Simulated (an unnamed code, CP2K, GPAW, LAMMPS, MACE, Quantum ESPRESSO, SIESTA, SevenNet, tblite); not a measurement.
# Running amorphous 29Ga2O3-71GeO2 (mol %) (86 atoms) with CP2K

Wanted: CP2K inputs and outputs for amorphous 29Ga2O3-71GeO2 (mol %) (86 atoms), checked against a plane-wave reference.

Main program and level: CP2K 2026.2; the method is named at each step.

## 1. Starting point

The cell holds 86 atoms: 14 Ga, 17 Ge and 55 O. Its edges and angles: a = 10.944 Å, b = 10.944 Å, c = 10.944 Å, α = 90.0°, β = 90.0°, γ = 90.0°. 86 atoms (14 Fe, 17 Ge, 55 O) placed at random at 3.74 g/cm³, melted at 5000 K for 10 ps at fixed volume with the Morse and Coulomb pair potential with partial charges (Pedone, Malavasi, Menziani, Cormack and Segre, J. Phys. Chem. B 110, 11780 (2006)). Quenched from 5000 K to 300 K at 100 K/ps and fixed volume, held 5 ps, then minimised at fixed cell. Then Fe was replaced by Ga and the cell scaled by 1.006 (the potential has no terms for the new elements, so the cell is a start for a DFT relaxation).

The yardstick, on the same geometry:

| Item | Value |
| --- | --- |
| method | Kohn-Sham DFT, PBE, PAW, plane waves (unnamed code); cutoff 420 eV, Γ point, fermi-dirac smearing of 0.05 eV; PAW set soft_2 |
| r.m.s. force component | 0.7887 eV/Å |
| longest force | 2.383 eV/Å |
| pressure | -2.484 GPa |
| gap (highest filled to lowest empty level) | 1.105 eV |
| SCF cycles | 10 |
| time | 12 s on 8 threads of Arm Neoverse V2, shared host |
| CPU time | 87 s |

## 2. PBE, DZVP-MOLOPT-SR, 600/50 Ry, diagonalisation

Method: Kohn-Sham DFT, PBE, GTH-PBE pseudopotentials, Gaussian and plane waves, DZVP-MOLOPT-SR-GTH, diagonalisation.

Input file input.inp:

```
&GLOBAL
  PROJECT cell
  RUN_TYPE ENERGY_FORCE
  PRINT_LEVEL LOW
&END GLOBAL
&FORCE_EVAL
  METHOD QS
  STRESS_TENSOR ANALYTICAL
  &DFT
    BASIS_SET_FILE_NAME BASIS_MOLOPT
    POTENTIAL_FILE_NAME GTH_POTENTIALS
    &MGRID
      CUTOFF 600
      REL_CUTOFF 50
      NGRIDS 5
    &END MGRID
    &QS
      EPS_DEFAULT 1.0E-12
    &END QS
    &SCF
      SCF_GUESS ATOMIC
      EPS_SCF 1.0E-06
      MAX_SCF 200
      ADDED_MOS 14
      &DIAGONALIZATION
        ALGORITHM STANDARD
      &END DIAGONALIZATION
      &SMEAR ON
        METHOD FERMI_DIRAC
        ELECTRONIC_TEMPERATURE [K] 580
      &END SMEAR
      &MIXING
        METHOD BROYDEN_MIXING
        ALPHA 0.3
        NBROYDEN 8
      &END MIXING
      &PRINT
        &RESTART OFF
        &END RESTART
      &END PRINT
    &END SCF
    &XC
      &XC_FUNCTIONAL PBE
      &END XC_FUNCTIONAL
    &END XC
    &PRINT
      &MULLIKEN ON
      &END MULLIKEN
      &LOWDIN ON
      &END LOWDIN
      &MO ON
        EIGENVALUES T
        OCCUPATION_NUMBERS T
        MO_INDEX_RANGE 279 302
        &EACH
          QS_SCF 0
        &END EACH
        ADD_LAST NUMERIC
      &END MO
    &END PRINT
  &END DFT
  &SUBSYS
    &CELL
      A 10.94387 0.00000 0.00000
      B 0.00000 10.94387 0.00000
      C 0.00000 0.00000 10.94387
    &END CELL
    &COORD
      Ga 9.22262 5.88375 7.49020
      Ga 0.41926 10.52844 5.54624
      Ga 10.88302 6.22750 0.43294
      Ga 4.35205 7.41108 10.06967
      Ga 6.21382 6.94060 1.15972
      Ga 8.74995 5.93464 2.35895
      Ga 10.06639 8.76440 3.27145
      Ga 6.78443 8.05338 7.73261
      Ga 3.03561 7.87871 2.04650
      Ga 2.89301 5.20206 0.56525
      Ga 1.05980 8.86136 10.85610
      Ga 7.21223 8.51159 4.21241
      Ga 8.96325 8.75028 10.88313
      Ga 0.52914 7.58640 6.43576
      Ge 10.92778 0.96219 10.04910
      Ge 5.73130 4.41279 9.92456
      Ge 1.65154 5.20337 8.74164
      Ge 8.97157 3.82663 10.38716
      Ge 3.20929 6.86213 5.29103
      Ge 3.33722 8.88817 7.87608
      Ge 2.03731 2.03457 7.49841
      Ge 1.52437 0.17215 2.12968
      Ge 9.47389 3.48792 4.78160
      Ge 6.18942 9.85485 1.27912
      Ge 0.99031 5.17754 3.47599
      Ge 6.53688 4.14532 3.50259
      Ge 4.50023 1.41526 2.89006
      Ge 5.85924 5.12436 6.70017
      Ge 4.74581 0.65050 6.23658
      Ge 8.15647 0.35206 5.62033
      Ge 9.72866 9.33622 8.05173
      O 3.72442 1.83572 7.03308
      O 6.60331 8.61140 5.92950
      O 4.19019 6.70575 1.08082
      O 6.25366 8.61009 2.55091
      O 3.07588 6.08118 9.30262
      O 5.38537 0.26145 1.92929
      O 8.38114 10.15022 4.29175
      O 0.50232 9.41249 7.34509
      O 3.51068 7.66312 3.82806
      O 9.56188 7.75461 7.09108
      O 9.83482 2.30719 10.21085
      O 4.88600 8.11586 8.32741
      O 2.22686 4.91960 2.33356
      O 6.30717 4.33191 5.22001
      O 7.22733 3.70658 10.45949
      O 9.19143 10.54026 6.80643
      O 1.88092 3.73022 7.87597
      O 2.59556 8.87964 9.46174
      O 2.83665 1.27649 2.40678
      O 10.79886 6.19806 2.60300
      O 3.94614 10.24182 7.01163
      O 6.57398 5.56375 2.50264
      O 1.26478 1.33636 8.92954
      O 4.46390 0.79332 4.53011
      O 2.63791 7.89567 6.59040
[... 26 atom lines left out ...]
      O 0.72240 0.48635 0.61001
      O 4.47517 5.98608 6.04430
      O 8.31822 4.03938 3.52415
      O 2.29427 9.58891 1.67901
    &END COORD
    &KIND Ga
      BASIS_SET DZVP-MOLOPT-SR-GTH-q13
      POTENTIAL GTH-PBE-q13
    &END KIND
    &KIND Ge
      BASIS_SET DZVP-MOLOPT-SR-GTH-q4
      POTENTIAL GTH-PBE-q4
    &END KIND
    &KIND O
      BASIS_SET DZVP-MOLOPT-SR-GTH-q6
      POTENTIAL GTH-PBE-q6
    &END KIND
  &END SUBSYS
  &PRINT
    &FORCES ON
    &END FORCES
    &STRESS_TENSOR ON
    &END STRESS_TENSOR
  &END PRINT
&END FORCE_EVAL
```

Run with:

```sh
> OMP_NUM_THREADS=1 mpirun -np 4 cp2k.psmp -i input.inp > output.txt
```

Numbers of over 12 decimals in the logs are rounded to 6 here.

Log:

```text
CP2K| version string:                                       CP2K version 2026.2
 CP2K| Input file name                                                 input.inp
 GLOBAL| Basis set file name                                        BASIS_MOLOPT
 GLOBAL| Potential file name                                      GTH_POTENTIALS
 GLOBAL| Run type                                                   ENERGY_FORCE
 GLOBAL| Total number of message passing processes                             4
 GLOBAL| Number of threads for this process                                    1
 TOTAL NUMBERS AND MAXIMUM NUMBERS
  Total number of            - Atomic kinds:                                   3
                             - Atoms:                                         86
                             - Shell sets:                                    86
                             - Shells:                                       458
                             - Primitive Cartesian functions:                427
                             - Cartesian basis functions:                   1428
                             - Spherical basis functions:                   1286
  Maximum angular momentum of- Orbital basis functions:                        3
                             - Local part of the GTH pseudopotential:          2
                             - Non-local part of the GTH pseudopotential:      4
 SCF PARAMETERS         Density guess:                                    ATOMIC
                        max_scf:                                             200
                        eps_scf:                                        1.00E-06
                        added MOs                                        14    0
                        Mixing method:                            BROYDEN_MIXING
                                                charge density mixing in g-space
                        Smear method:                                FERMI_DIRAC
                        Electronic temperature [K]:                        580.0
                        Electronic temperature [a.u.]:                  1.84E-03
                        Accuracy threshold:                             1.00E-10
 Extrapolation method: initial_guess
 Number of electrons:                                                        580
 Number of occupied orbitals:                                                290
 Number of molecular orbitals:                                               304
 Number of orbital functions:                                               1286
 Number of independent orbital functions:                                   1286
 SCF WAVEFUNCTION OPTIMIZATION
  Step     Update method      Convergence         Total energy    Change
     1 NoMix/Diag. 0.30E+00    1.78544716     -1994.5391738720 -1.99E+03
     2 Broy./Diag. 0.30E+00    0.32166206     -1911.8467640406  8.27E+01
     3 Broy./Diag. 0.30E+00    0.10458315     -1985.1277420515 -7.33E+01
     4 Broy./Diag. 0.30E+00    0.03493736     -1995.4915876142 -1.04E+01
     5 Broy./Diag. 0.30E+00    0.01999199     -1992.5867511952  2.90E+00
     6 Broy./Diag. 0.30E+00    0.00214466     -1993.4518093140 -8.65E-01
     7 Broy./Diag. 0.30E+00    0.00167999     -1993.3156915195  1.36E-01
[...]
14 Broy./Diag. 0.30E+00    0.00000418     -1993.3832942202 -2.29E-04
    15 Broy./Diag. 0.30E+00    0.00000274     -1993.3834125878 -1.18E-04
    16 Broy./Diag. 0.30E+00    0.00000069     -1993.3833856481  2.69E-05
  *** SCF run converged in    16 steps ***
  Electronic density on regular grids:       -580.0000000000        0.0000000000
  Core density on regular grids:              579.9999999995       -0.0000000005
  Total charge density on r-space grids:       -0.0000000005
  Total charge density g-space grids:          -0.0000000005
  Overlap energy of the core charge distribution:               1.35092e-05
  Self energy of the core charge distribution:              -3788.148432
  Core Hamiltonian energy:                                   1098.669711
  Hartree energy:                                            1054.040143
  Exchange-correlation energy:                               -357.944817
  Electronic entropic energy:                                  -3.63747e-06
  Fermi energy:                                                 0.074023
  Total energy:                                             -1993.383386
  Total energy (extrapolated to T->0):                      -1993.383384
 MO| EIGENVALUES AND OCCUPATION NUMBERS
 MO|
 MO|  Index      Eigenvalue [a.u.]        Eigenvalue [eV]             Occupation
 MO|    279               0.033697               0.916939               2.000000
 MO|    280               0.035784               0.973734               2.000000
 MO|    281               0.037904               1.031429               2.000000
 MO|    282               0.039074               1.063263               2.000000
 MO|    283               0.039735               1.081236               2.000000
 MO|    284               0.040659               1.106393               2.000000
[...]
MO|    300               0.197343               5.369983               0.000000
 MO|    301               0.200353               5.451885               0.000000
 MO|    302               0.204564               5.566474               0.000000
 MO| Sum:                                                             580.000000
 MO| E(Fermi):            0.074023 a.u.          2.014271 eV
 !-----------------------------------------------------------------------------!
                     Mulliken Population Analysis
 #  Atom  Element  Kind  Atomic population                           Net charge
       1     Ga       1         12.162595                              0.837405
       2     Ga       1         12.201421                              0.798579
       3     Ga       1         12.200165                              0.799835
       4     Ga       1         12.306181                              0.693819
       5     Ga       1         12.211929                              0.788071
       6     Ga       1         12.189145                              0.810855
[...]
# Total charge                            580.000000                 -0.000000
 !-----------------------------------------------------------------------------!
 LOWDIN POPULATION ANALYSIS
 #  Atom  Element  Kind  Atomic population                           Net charge
[...]
84     O        3          6.598304                             -0.598304
      85     O        3          6.500226                             -0.500226
      86     O        3          6.337754                             -0.337754
 # Total charge                            580.000000                 -0.000000
 ENERGY| Total FORCE_EVAL ( QS ) energy [hartree]          -1993.383366
 FORCES| Atomic forces [hartree/bohr]
 FORCES|   Atom     x               y               z               |f|
 FORCES|      1 -4.21001457E-03 -2.53354720E-02 -1.20440473E-03   2.57111057E-02
 FORCES|      2  1.48068433E-02 -1.42120056E-03  1.21787012E-02   1.92245463E-02
 FORCES|      3  1.28173384E-02 -4.57305934E-03 -3.53384455E-03   1.40600531E-02
 FORCES|      4  3.84424930E-03 -1.07626761E-02 -5.54726507E-03   1.27037632E-02
 FORCES|      5  1.17215170E-02  7.17197649E-03 -6.72252357E-03   1.52978276E-02
 FORCES|      6 -6.68360242E-03  9.71442330E-03 -3.47157357E-03   1.22919642E-02
[...]
FORCES|     84 -7.03130245E-03 -1.00225553E-03  4.35862722E-03   8.33314835E-03
 FORCES|     85  8.08910443E-03  5.65392734E-03 -3.16815629E-02   3.31831573E-02
 FORCES|     86  8.22386178E-03 -2.20167917E-02 -2.46348649E-02   3.40477251E-02
 FORCES| Sum    -1.05228148E-02 -1.64162214E-03  1.24881218E-02
 FORCES| Total atomic force                                       1.64127310E-02
 STRESS| Analytical stress tensor [bar]
 STRESS|                        x                   y                   z
 STRESS|      x       -1.65349107949E+04  -5.90003567889E+03  -1.84042610871E+03
 STRESS|      y       -5.90003567889E+03  -3.78429867751E+03  -8.81767306457E+03
 STRESS|      z       -1.84042610871E+03  -8.81767306457E+03  -2.74379226123E+04
 STRESS| 1/3 Trace                                            -1.59190440282E+04
```

Hardware: 4 MPI ranks of Arm Neoverse V2, shared host.

Banners, paths, timers and routine set-up lines are dropped from the logs unmarked, and long logs keep their key lines alone; longer cuts are marked.

Against the reference:

```yaml
r_m_s_force_component: 0.8008 eV/Å
r_m_s_difference_of_force_components: 81.89 meV/Å
longest_difference_of_force_vectors: 288 meV/Å
force_difference_over_r_m_s_force: 10.38 %
slope_of_forces_against_the_reference_s: 1.01
correlation_of_force_components: 0.9948
spacing_of_highest_filled_and_lowest_empty_level: 1.027 eV
gap_difference: -0.0779 eV
pressure: -1.592 GPa
pressure_difference: 0.8917 GPa
```

Length of the force difference by element (eV/Å):

```tsv
element	atoms	mean	most
Ga	14	0.16	0.29
Ge	17	0.10	0.22
O	55	0.13	0.26
```

Levels nearest the highest filled one (eV from it): -0.57, -0.52, -0.46, -0.43, -0.41, -0.38, -0.34, -0.22, -0.20, -0.17, -0.03, 0.00, 1.03, 2.65, 2.73, 3.08, 3.11, 3.35, 3.41, 3.50, 3.77, 3.88, 3.96, 4.08.

Local excerpt of 9 atoms (numbers count through the whole input) about Ge17, picked at random; x, y, z are measured from there.

```tsv
atom	x	y	z	distance (Å)	bonds	Mulliken charge (e)	Fx	Fy	Fz (eV/Å)
Ge17	0.00	0.00	0.00	0.00	4	1.51	0.96	0.66	0.11
O68	-0.99	0.95	-1.03	1.71	3	-0.64	-1.55	0.94	-1.41
O48	0.23	-1.47	-0.87	1.72	2	-0.72	0.47	-0.51	-0.99
O60	-0.54	-0.28	1.65	1.76	3	-0.65	-0.72	-0.49	2.03
O36	1.42	0.88	0.56	1.76	3	-0.66	1.32	0.41	0.52
Ga10	1.24	0.00	2.77	3.03	6	0.79	-0.05	-0.02	-0.66
Ga3	-1.71	1.02	2.64	3.31	5	0.80	0.66	-0.24	-0.18
O67	-3.33	-0.33	0.32	3.36	2	-0.63	0.52	0.91	-1.44
Ge21	0.39	-3.17	-1.24	3.43	4	1.45	-0.77	-0.78	0.13
```

Forces lie 10 % from the reference's.

The forces add up to 0.84 eV/Å instead of zero, usually a sign of too coarse a grid.

## 3. PBE, SZV-MOLOPT-SR, 600/50 Ry, diagonalisation

Method: Kohn-Sham DFT, PBE, GTH-PBE pseudopotentials, Gaussian and plane waves, SZV-MOLOPT-SR-GTH, diagonalisation.

input.inp: that of step 2 with these lines changed.

```diff
@@ -68,6 +68,31 @@
     &COORD
-[... 86 atom lines left out: the same atoms as in the first run ...]
+      SCALED
+      Ga 0.84272 0.53763 0.68442
+      Ga 0.03831 0.96204 0.50679
+      Ga 0.99444 0.56904 0.03956
+      Ga 0.39767 0.67719 0.92012
+      Ga 0.56779 0.63420 0.10597
+      Ga 0.79953 0.54228 0.21555
+      Ga 0.91982 0.80085 0.29893
+      Ga 0.61993 0.73588 0.70657
+      Ga 0.27738 0.71992 0.18700
+      Ga 0.26435 0.47534 0.05165
+      Ga 0.09684 0.80971 0.99198
+      Ga 0.65902 0.77775 0.38491
+      Ga 0.81902 0.79956 0.99445
+      Ga 0.04835 0.69321 0.58807
+      Ge 0.99853 0.08792 0.91824
+      Ge 0.52370 0.40322 0.90686
+      Ge 0.15091 0.47546 0.79877
+      Ge 0.81978 0.34966 0.94913
+      Ge 0.29325 0.62703 0.48347
+      Ge 0.30494 0.81216 0.71968
+[... 62 atom lines left out ...]
+      O 0.06601 0.04444 0.05574
+      O 0.40892 0.54698 0.55230
+      O 0.76008 0.36910 0.32202
+      O 0.20964 0.87619 0.15342
     &END COORD
     &KIND Ga
-      BASIS_SET DZVP-MOLOPT-SR-GTH-q13
+      BASIS_SET SZV-MOLOPT-SR-GTH-q13
       POTENTIAL GTH-PBE-q13
@@ -75,3 +100,3 @@
     &KIND Ge
-      BASIS_SET DZVP-MOLOPT-SR-GTH-q4
+      BASIS_SET SZV-MOLOPT-SR-GTH-q4
       POTENTIAL GTH-PBE-q4
@@ -79,3 +104,3 @@
     &KIND O
-      BASIS_SET DZVP-MOLOPT-SR-GTH-q6
+      BASIS_SET SZV-MOLOPT-SR-GTH-q6
       POTENTIAL GTH-PBE-q6
```

Run with:

```sh
> OMP_NUM_THREADS=2 cp2k.psmp -i input.inp > output.txt
```

Log:

```text
CP2K| version string:                                       CP2K version 2026.2
 CP2K| Input file name                                                 input.inp
 GLOBAL| Basis set file name                                        BASIS_MOLOPT
 GLOBAL| Potential file name                                      GTH_POTENTIALS
 GLOBAL| Run type                                                   ENERGY_FORCE
 GLOBAL| Total number of message passing processes                             1
 GLOBAL| Number of threads for this process                                    2
 TOTAL NUMBERS AND MAXIMUM NUMBERS
  Total number of            - Atomic kinds:                                   3
                             - Atoms:                                         86
[... lines left out ...]
                        Smear method:                                FERMI_DIRAC
[... lines left out ...]
 Number of electrons:                                                        580
[... lines left out ...]
  Step     Update method    Convergence         Total energy    Change
[... lines left out ...]
  *** SCF run converged in    20 steps ***
[... lines left out ...]
  Fermi energy:                                                 0.118651
  Total energy:                                             -1990.293983
  Total energy (extrapolated to T->0):                      -1990.293885
[... lines left out ...]
 MO| E(Fermi):            0.118651 a.u.          3.228663 eV
[... lines left out ...]
       1     Ga       1         11.922344                              1.077656
       2     Ga       1         12.003602                              0.996398
       3     Ga       1         11.981848                              1.018152
[...]
# Total charge                            580.000000                 -0.000000
 !-----------------------------------------------------------------------------!
 LOWDIN POPULATION ANALYSIS
 #  Atom  Element  Kind  Atomic population                           Net charge
[...]
85     O        3          6.574473                             -0.574473
      86     O        3          6.548252                             -0.548252
 # Total charge                            580.000000                 -0.000000
 ENERGY| Total FORCE_EVAL ( QS ) energy [hartree]          -1990.293981
 FORCES| Atomic forces [hartree/bohr]
 FORCES|   Atom     x               y               z               |f|
 FORCES|      1 -5.65683239E-03 -3.41502532E-02 -1.80002436E-03   3.46623662E-02
 FORCES|      2  1.35042766E-02  7.82851950E-03  1.04516711E-02   1.87853302E-02
 FORCES|      3  9.90244075E-03 -1.41078499E-02  2.25610073E-03   1.73833182E-02
[...]
FORCES|     85  1.44341273E-02  1.18906781E-02 -4.24837709E-02   4.64177018E-02
 FORCES|     86  1.50542212E-02 -3.32654361E-02 -3.11644081E-02   4.80045743E-02
 FORCES| Sum    -1.16091559E-02 -3.85512528E-04  1.29435856E-02
 FORCES| Total atomic force                                       1.73913061E-02
 STRESS| Analytical stress tensor [bar]
 STRESS|                        x                   y                   z
 STRESS|      x        7.21118362234E+04  -2.84051151310E+03  -4.10417051800E+03
 STRESS|      y       -2.84051151310E+03   7.80127258318E+04  -8.24135563970E+03
 STRESS|      z       -4.10417051800E+03  -8.24135563970E+03   6.38901906618E+04
 STRESS| 1/3 Trace                                             7.13382509057E+04
```

Compared with the plane-wave run:

| Quantity | Value |
| --- | --- |
| r.m.s. force component | 1.068 eV/Å |
| r.m.s. difference of force components | 436.2 meV/Å |
| longest difference of force vectors | 1496 meV/Å |
| force difference over r.m.s. force | 55.3 % |
| slope of forces against the reference's | 1.264 |
| correlation of force components | 0.9334 |
| gap (highest filled to lowest empty level) | 0.5855 eV |
| gap difference | -0.5198 eV |
| pressure | 7.134 GPa |
| pressure difference | 9.617 GPa |

This is a coarse setting, run to see what it loses.

Against the first run (10 %), the force difference from the reference is 55 %, with 414 basis functions against 1286: the smaller basis costs accuracy.

The forces add up to 0.89 eV/Å instead of zero, usually a sign of too coarse a grid.

(Part 1 of 2 ends here.)

[Also dropped from logs without a mark: logging warnings of Python, and SIESTA's first energy breakdown and zero terms.]

[Logs are printed without paths, hosts, clocks, repeated set-up lines and the standing remarks that a program may print on its own settings, such as how far it seeks lower states.]

[Hosts, paths, dates, database ids (printed as entryN), source tags and the programs' standing remarks are cut or masked in the printed files.]

[This study's Quantum ESPRESSO runs used version 7.5.]
